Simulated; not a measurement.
**LaVO4 (I4_1/amd):H_i (+1), local modes and isotope shifts**

Which modes are local to H_i in LaVO4 (I4_1/amd), and how do they shift with mass?

Method: plane-wave PAW DFT, PBEsol; finite-displacement force constants among the atoms nearest to a defect, the others at rest.

**1. The starting structure**

The cell holds 49 atoms: 8 La, 8 V, 32 O and 1 H. Its edges and angles: a = 9.865 Å, b = 9.865 Å, c = 10.510 Å, α = 57.8°, β = 57.8°, γ = 64.4°. It derives from LaVO4 (space group I4_1/amd). Nearest the centre at fractional (0.617, 0.398, 0.602): O39 at 1.12 Å, La3 at 1.74 Å, H49 at 1.82 Å, O20 at 2.07 Å, La8 at 2.63 Å, V11 at 2.77 Å, O27 at 2.90 Å, O22 at 2.96 Å. The cell carries charge +1.

The cell's shortest repeat is 9.9 Å.

**2. Vibrational modes, charge +1**

Displacing only the atoms next to the defect is far cheaper than the whole cell and serves for modes that stay there; each atom costs up to six self-consistent solves.

The 5 atoms nearest to the defect's light atom are displaced in turn, the others stay at rest.

File phon.qp1/input.yaml:

```yaml
crystal:
  lattice:
    - [0.0, 7.43200125, 6.48783084]
    - [7.43200125, 0.0, 6.48783084]
    - [7.43200125, 7.43200125, 0.0]
  atoms:
    - { symbol: La, position: [-0.00239606141, 0.00638192545, 0.00072181328] }
    - { symbol: La, position: [0.24827192271, 0.25471957832, 0.24968245139] }
    - { symbol: La, position: [0.48987861491, 0.51521153192, 0.49489190358] }
    - { symbol: La, position: [0.74901140719, 0.74949072713, 0.75002723569] }
    - { symbol: La, position: [0.12052000614, 0.63099600782, 0.87732077576] }
    - { symbol: La, position: [0.36865856357, 0.87747012197, 0.12649266696] }
    - { symbol: La, position: [0.62044062581, 0.13171105784, 0.37452532186] }
    - { symbol: La, position: [0.87903695634, 0.38212244682, 0.62070764642] }
    - { symbol: V, position: [0.12158750384, 0.63128415115, 0.37195358883] }
    - { symbol: V, position: [0.37249710284, 0.88034533771, 0.62636895931] }
    - { symbol: V, position: [0.62818386512, 0.11566602004, 0.87855694161] }
    - { symbol: V, position: [0.87111513656, 0.38047096049, 0.1278358291] }
    - { symbol: V, position: [-0.00211897131, 0.00597148249, 0.50292147036] }
    - { symbol: V, position: [0.2477600701, 0.25679519685, 0.74960618313] }
    - { symbol: V, position: [0.4977993399, 0.50344816505, -0.00185894312] }
    - { symbol: V, position: [0.74566776516, 0.75627477417, 0.2525848802] }
    - { symbol: O, position: [0.00828399248, 0.82447783926, 0.66556747436] }
    - { symbol: O, position: [0.25807587924, 0.07966269209, 0.91786441391] }
    - { symbol: O, position: [0.50370461228, 0.32923742676, 0.16950077175] }
    - { symbol: O, position: [0.74952280029, 0.57998799879, 0.42422571789] }
    - { symbol: O, position: [0.12781829403, 0.45615628017, 0.37072450333] }
    - { symbol: O, position: [0.37920109199, 0.70435805816, 0.62564133043] }
    - { symbol: O, position: [0.64405664026, 0.93329113791, 0.89247497466] }
    - { symbol: O, position: [0.87874662898, 0.20415589026, 0.1269349178] }
    - { symbol: O, position: [0.1964494909, 0.88804260935, 0.79610094279] }
    - { symbol: O, position: [0.44827026109, 0.14274966051, 0.03177643108] }
    - { symbol: O, position: [0.69557258847, 0.38818763293, 0.2982253685] }
    - { symbol: O, position: [0.94671537538, 0.63891166581, 0.54208082818] }
    - { symbol: O, position: [0.07055367363, 0.26505626951, 0.7491954653] }
    - { symbol: O, position: [0.32277460459, 0.50908077731, 0.99751251468] }
    - { symbol: O, position: [0.56860177289, 0.76766228672, 0.24944927525] }
    - { symbol: O, position: [0.80491403545, 0.03389356739, 0.51755159842] }
    - { symbol: O, position: [0.24871995984, 0.42559183017, 0.75712379114] }
    - { symbol: O, position: [0.49574464658, 0.67497066024, 0.00335236631] }
    - { symbol: O, position: [0.74629121519, 0.92573735144, 0.25869861651] }
    - { symbol: O, position: [1.00645100745, 0.16755346513, 0.51507295804] }
    - { symbol: O, position: [0.12006173523, 0.80131164413, 0.19759971708] }
    - { symbol: O, position: [0.37104762497, 0.04930481475, 0.44973552408] }
    - { symbol: O, position: [0.64772421055, 0.26221833698, 0.66803214726] }
    - { symbol: O, position: [0.86928299618, 0.54970373638, 0.9514527331] }
    - { symbol: O, position: [0.04099213005, 0.3789908685, 0.13516993557] }
    - { symbol: O, position: [0.29224445579, 0.63003032374, 0.37769049297] }
    - { symbol: O, position: [0.54353304476, 0.87924166678, 0.63220446665] }
    - { symbol: O, position: [0.78712117122, 0.13261133208, 0.88494155065] }
    - { symbol: O, position: [0.15994264265, 1.00736725917, 0.32190690827] }
    - { symbol: O, position: [0.4153994731, 0.25693828562, 0.57269962922] }
    - { symbol: O, position: [0.66736862507, 0.49950993076, 0.82186138807] }
    - { symbol: O, position: [0.91531997671, 0.75461875386, 0.07708195449] }
    - { symbol: H, position: [0.70252602539, 0.19349630263, 0.60168369345] }
  host:
    repeats: [1, 1, 1]
    atoms:
      - { symbol: La, position: [0.0, 0.0, 0.0] }
      - { symbol: La, position: [0.25, 0.25, 0.25] }
      # ... 46 more atoms of the perfect host
total_charge: 1
basis:
  ecutwfc: 420
  xc_grid: 2
hamiltonian:
  xc: pbesol
kpoints:
  mp_grid: { grid: [1, 1, 1] }
scf:
  occupations: { method: fermi_dirac, width: 0.01 }
  max_iter: 60
output: {}
checkpoint:
  read: "../qp1.relax_smeared.run"
  write: "../phon.qp1.run"
  compress: false
  write_wavefunctions: false
  write_every: 100000
phonons:
  supercell: [1, 1, 1]
  displaced_sites: [10, 31, 35, 38, 48]
```

Launch:

```bash
> dft run input.yaml --threads 4 --pin off --max-ram 7536MiB --backend cpu --events-out ev --progress --plain --runs-dir out
```

Numbers of over 12 decimals in the logs are rounded to 6 here.

The log of the run:

```text
[... repeated set-up lines and file paths are left out, and long positions are rounded to six places ...]
Engine: dft, x86_64-unknown-linux-gnu
Pseudopotentials: kind: paw
Pseudopotential: La, paw, valence charge 11, recommended cutoff 420 eV (normal), La.paw
Pseudopotential: V, paw, valence charge 13, recommended cutoff 420 eV (normal), V.paw
Pseudopotential: O, paw, valence charge 6, recommended cutoff 420 eV (normal), O.paw
Pseudopotential: H, paw, valence charge 1, recommended cutoff 420 eV (normal), H.paw
Functional definition: PBEsol
  exchange = pbesol_x
  correlation = pbesol_c
Crystal: 49 atoms, lattice volume = 716.706 Å³
Basis set: ecut = 420 eV, 14005 PW (Γ), exchange–correlation on 144×144×144 points (8 copies of the dense FFT grid, shifted against one another)
Bands: 241, of which v1, the nominal top of the filled ones, is band 192 counted from 1 (191 counted from 0)
Symmetry: 1 space group operations
k-points: 1
Non-local potential: La, projectors of the file, l = 0: 3, l = 1: 2, l = 2: 2, l = 3: 3
Non-local potential: V, projectors of the file, l = 0: 3, l = 1: 2, l = 2: 3, l = 3: 1
Non-local potential: O, projectors of the file, l = 0: 2, l = 1: 2, l = 2: 1
Non-local potential: H, projectors of the file, l = 0: 2, l = 1: 1
PAW form: soft (Blöchl's): semilocal exchange-correlation on the pseudo side does not see the compensation charge
PAW frozen core: La, regenerated for the run's functional, and the local potential with it (the file was generated under x = pbe(κ = 0.804, μ = 0.219515), c = pbe(β = 0.066725))
PAW frozen core: V, regenerated for the run's functional, and the local potential with it (the file was generated under x = pbe(κ = 0.804, μ = 0.219515), c = pbe(β = 0.066725))
PAW frozen core: O, regenerated for the run's functional, and the local potential with it (the file was generated under x = pbe(κ = 0.804, μ = 0.219515), c = pbe(β = 0.066725))
PAW one-centre angular grid: La, 590 points (default); XC on 64 Gauss nodes
PAW one-centre angular grid: V, 590 points (default); XC on 64 Gauss nodes
PAW one-centre angular grid: O, 110 points (default); XC on 64 Gauss nodes
PAW one-centre angular grid: H, 110 points (default); XC on 64 Gauss nodes
Initial density: read from a saved state, or passed on in memory by an earlier SCF of this step, an earlier step, the calling program or the single point that the run made first
Stability of the state it starts from, as read at its close in the unpolarized treatment: not read negative (Ritz values of 1 − χ₀K, real part plus size of imaginary part, from 1.1 to 1.2, by its mixing steps under no symmetry)
Initial wavefunctions: those read from a saved state, or passed on in memory by an earlier step or the calling program
Functional: x = pbesol(κ = 0.804, μ = 0.123457), c = pbesol(β = 0.046)
iter 1 solved again at ethr=1.55e-11 eV; its pass at ethr=3.10e-3 eV (dr2=5.96e-8 eV) is discarded
SCF iter   1: F=—  HF=-90409.676572 eV  |F-HF|=—  |Δ(HF+E_count)|=         —  Δρ=2.67e-6  dr2=5.98e-8  ethr=1.55e-11  ⟨swp⟩=2.0  Hψ=675  notcnv=0
preconditioner: auto → Resta (q_TF=auto, 2.459 Å⁻¹)  ε∞=5.5  [insulator: Δε(μ)=2.997 eV  Ē_g=11.342 eV  σ=0.010 eV  W_gap=1.00  n_scr=164 (ndim 8)  ℏωp=24.2 eV  f_vac=0.095  D(μ)=0.00/eV (n_scr^D=0)  ε∞_Penn≈5.5]
SCF iter   2: F=—  HF=-90409.676572 eV  |F-HF|=—  |Δ(HF+E_count)|=   5.46e-9  Δρ=2.87e-6  dr2=6.92e-8  ethr=1.55e-11  ⟨swp⟩=2.0  Hψ=424  notcnv=0
SCF iter   3: F=—  HF=-90409.676572 eV  |F-HF|=—  |Δ(HF+E_count)|=   7.71e-9  Δρ=6.69e-7  dr2=5.14e-9  ethr=1.55e-11  ⟨swp⟩=2.0  Hψ=377  notcnv=0
SCF iter   4: F=—  HF=-90409.676572 eV  |F-HF|=—  |Δ(HF+E_count)|=   3.87e-9  Δρ=6.84e-7  dr2=3.57e-9  ethr=1.34e-12  ⟨swp⟩=2.0  Hψ=393  notcnv=0
SCF iter   5: F=—  HF=-90409.676572 eV  |F-HF|=—  |Δ(HF+E_count)|=  4.07e-10  Δρ=1.96e-7  dr2=2.46e-10  ethr=1.00e-12  ⟨swp⟩=2.0  Hψ=423  notcnv=0
[...]
SCF 8 converged in 13 iterations: F = -90409.676411 eV  dr2 = 4.84e-12
[...]
SCF 9 converged in 6 iterations: F = -90409.676412 eV  dr2 = 4.52e-12
[...]
SCF 10 converged in 14 iterations: F = -90409.676439 eV  dr2 = 3.08e-12
[...]
SCF 11 converged in 6 iterations: F = -90409.676465 eV  dr2 = 1.81e-12
[...]
SCF 12 converged in 14 iterations: F = -90409.676383 eV  dr2 = 1.73e-12
[...]
SCF 13 converged in 6 iterations: F = -90409.676399 eV  dr2 = 2.47e-12
[...]
SCF 14 converged in 13 iterations: F = -90409.676461 eV  dr2 = 2.93e-12
[...]
SCF 27 converged in 5 iterations: F = -90409.676554 eV  dr2 = 1.73e-12
[...]
SCF 28 converged in 13 iterations: F = -90409.676496 eV  dr2 = 3.15e-12
[...]
SCF 29 converged in 5 iterations: F = -90409.676516 eV  dr2 = 5.20e-12
[...]
SCF 30 converged in 13 iterations: F = -90409.676533 eV  dr2 = 2.51e-12
[...]
SCF 31 converged in 5 iterations: F = -90409.676534 eV  dr2 = 4.17e-12
SCF converged after 7 iterations
Free energy (F): -90409.676572 eV
Harris-Foulkes:  -90409.676572 eV  (|F-HF|=4.37e-11)
Internal energy: -90409.676572 eV  (E = F + TS)
E sigma→0 (E₀):  -90409.676572 eV
Fermi energy:    7.430058 eV
--- Per-component energies (eV) ---
  E_band       = -2985.613003
  E_kinetic    = 9809.526889
  E_local      = -29228.290372  (includes V_loc(G=0)·N_el)
  E_nonlocal   = 1930.764242
  E_hartree    = 11596.414042
  E_xc         = -4471.072981
  E_vxc        = -5482.937609  (∫ρ·V_xc dr)
  E_paw        = -56173.308218  (= ΣΔE_a)
  E_vpaw       = -3207.583569  (= ΣTr[D̂ρ^β])
  E_aug_tail   = 0.079356  (compensation charges beyond the density's cutoff)
  E_ewald      = -23877.472252
  E_core_change = 3.682722  (= ΣΔE_core)
  E_smearing   = -0.000000  (= −TS)
  E_closure    = 0.000000  (closes the sum)
  E_deformation_potential = 16.349695  (in the stress; not in F)
  Σ components = -90409.676572   (vs F -90409.676572, Δ=0.00e0)
--- Forces (eV/Å), atoms counted from 1 ---
  atom   1  La    -0.00041287    -0.00206248    -0.00084848
  atom   2  La     0.00053063     0.00114529     0.00250862
  atom   3  La     0.00051784    -0.00164654    -0.00046465
  [... 4 atoms left out ...]
  atom   8  La     0.00112718    -0.00010106     0.00263476
  [... 2 atoms left out ...]
  atom  11  V     -0.00007944    -0.00513156    -0.00332871
  [... 8 atoms left out ...]
  atom  20  O     -0.00041113     0.00041126    -0.00032616
  [... 1 atom left out ...]
  atom  22  O      0.00037849     0.00039866    -0.00105585
  [... 4 atoms left out ...]
  atom  27  O      0.00043613     0.00153102     0.00007853
  [... 5 atoms left out ...]
  atom  33  O      0.00119033     0.00140174     0.00156937
  [... 5 atoms left out ...]
  atom  39  O      0.00280938     0.00213453    -0.00104618
  [... 6 atoms left out ...]
  atom  46  O     -0.00048178     0.00140145     0.00132070
  [... 2 atoms left out ...]
  atom  49  H     -0.00449910     0.00019032     0.00169773
  max |Σ_I F_I| component: 4.16e-7 eV/Å
--- Band table (eV) ---
  k-point 0: bands = ["-57.6927", "-57.2459", "-57.1996", "-57.0967", [... 233 left out ...] "11.5830", "11.5871", "11.5971", "11.6036"]
--- Phonons: 30 displaced members + reference (amplitude 0.0025 Å, Σ member SCF iterations 268) ---
  symmetry images taken by strict's conditions (phonons.symmetry_images: auto; settled by no image being taken that strict refuses)
  force constants formed among 5 of 49 sites (V 10, O 31, O 35, O 38, H 48); the other 44 at rest. The modes move the named sites alone.
  the frequencies, the zero-point energy and the sums are of the block with the acoustic sum rule laid on its rows. Row sums over every site: 4.3e-4 eV/Å² at the most
  transpose residual: 2.1e-4 eV/Å²
  largest component of a force at the reference: 5.1e-3 eV/Å on a named site, 6.4e-3 eV/Å on a site at rest
  frequencies among the named sites at Γ of the cell (cm⁻¹): 195.46 250.71 261.99 270.49 312.67 323.21 348.20 520.81 562.32 646.11 659.97 758.33 783.92 1014.32 3027.09
  unstable modes among the named sites: 0
  frequencies as built, with no sum rule (cm⁻¹): 195.46 250.72 262.00 270.49 312.67 323.22 348.20 520.81 562.32 646.11 659.97 758.33 783.92 1014.32 3027.10
  zero-point energy: 0.615929 eV/cell   skipped modes (ω ≤ 0): 0
  not written: the harmonic force-constant file, the file of eigenvectors (these modes' are written with the force constants), the density of states and the dispersion, which are of every site
```

Elapsed: 71 s, on 4 threads of Intel Xeon 6975P-C (Granite Rapids), shared host; peak memory 1.2 GiB; 4.2 min of CPU time.

The column dr2 measures how far the density is from self-consistency, as an energy; F and HF (Harris–Foulkes) agree once it is small.

Frequencies (cm⁻¹): 195, 251, 262, 270, 313, 323, 348, 521, 562, 646, 660, 758, 784, 1014, 3027.

The highest modes, neighbours within 0.3 cm⁻¹ together, with the atoms that hold the largest share of the mass-weighted motion:

| mode (cm⁻¹) | modes | mostly on | share |
| --- | --- | --- | --- |
| 3027 | 1 | H49 | 0.94 |
| 1014 | 1 | H49 | 0.94 |
| 784 | 1 | H49 | 0.75 |
| 758 | 1 | O36 | 0.73 |
| 660 | 1 | O39 | 0.61 |
| 646 | 1 | 3 O atoms | 0.88 |
| 562 | 1 | V11 | 0.95 |
| 521 | 1 | V11 | 0.96 |
| 348 | 1 | O36 | 0.75 |
| 323 | 1 | V11 | 0.50 |
| 313 | 1 | O32 | 0.79 |
| 270 | 1 | 2 O atoms | 0.98 |

Displacements in the mode at 3027 cm⁻¹, the longest set to 1:

| atom | x | y | z |
| --- | --- | --- | --- |
| H49 | -0.99 | -0.12 | -0.06 |
| O39 | 0.06 | 0.01 | 0.01 |

The same force constants with one atom's mass changed (harmonic; one of equivalent atoms and modes; a selection: the three modes with most weight on each atom were tried, and rows pass where the shift fits the atom's share). 0.113 u is the muon, whose zero-point motion makes the harmonic value poor.

| atom | mass (u) | new mass (u) | mode (cm⁻¹) | with the new mass (cm⁻¹) | old over new |
| --- | --- | --- | --- | --- | --- |
| H49 | 1.008 | 0.113 | 3027 | 8776 | 0.345 |
| H49 | 1.008 | 0.113 | 1014 | 2954 | 0.343 |
| H49 | 1.008 | 2.014 | 3027 | 2207 | 1.371 |
| H49 | 1.008 | 2.014 | 1014 | 750 | 1.353 |
| H49 | 1.008 | 3.016 | 3027 | 1856 | 1.631 |
| O39 | 15.999 | 17.999 | 660 | 634 | 1.040 |
| O32 | 15.999 | 17.999 | 646 | 620 | 1.042 |
| O32 | 15.999 | 17.999 | 313 | 298 | 1.050 |
| O39 | 15.999 | 17.999 | 262 | 250 | 1.048 |
| O39 | 15.999 | 17.999 | 251 | 238 | 1.054 |
| O32 | 15.999 | 17.999 | 196 | 189 | 1.033 |

**3. Results**

```
atoms displaced      : 5
highest modes        : 3027, 1014, 784, 758 cm⁻¹
highest mode lies on : H49, share 0.94
```

In words: The highest mode among the displaced atoms lies at 3027 cm⁻¹, with a share of 0.94 on H49. More than 3 % above the host's highest zone-centre mode (928 cm⁻¹, from a linear-response run of the host's unit cell, which may be at another functional or a lower cutoff, so it is good to some per cent) lie 3027 cm⁻¹ (H49), 1014 cm⁻¹ (H49). A mode above the host's spectrum can't spread into the crystal, and holding atoms can only lower the highest mode, so that one is local unless the host has higher modes off the zone centre. In the relaxed cell the nearest neighbours of H49 are O39 at 1.01 Å, O32 at 1.85 Å and V11 at 2.33 Å. Deuterium moves the 3027 cm⁻¹ mode to 2207 cm⁻¹, a ratio of 1.371 against √2 = 1.414 for a hydrogen on a fixed wall. These values are harmonic: anharmonicity lowers a free stretch of hydrogen by some per cent, and for hydrogen in a short hydrogen bond or a bridge it is much larger. Limits: harmonic modes at zero temperature, the far atoms held, one cell of 49 atoms sampled at the zone centre, and PBEsol's own bond lengths, which move frequencies by a few per cent.

[Logs are printed without paths, hosts, clocks, repeated set-up lines and the standing remarks that a program may print on its own settings, such as how far it seeks lower states.]

[Hosts, paths, dates, database ids (printed as entryN), source tags and the programs' standing remarks are cut or masked in the printed files.]

[For some hosts the program warned that the k-mesh of the response run may be too coarse for force constants and the static dielectric constant; such warnings are not shown here.]
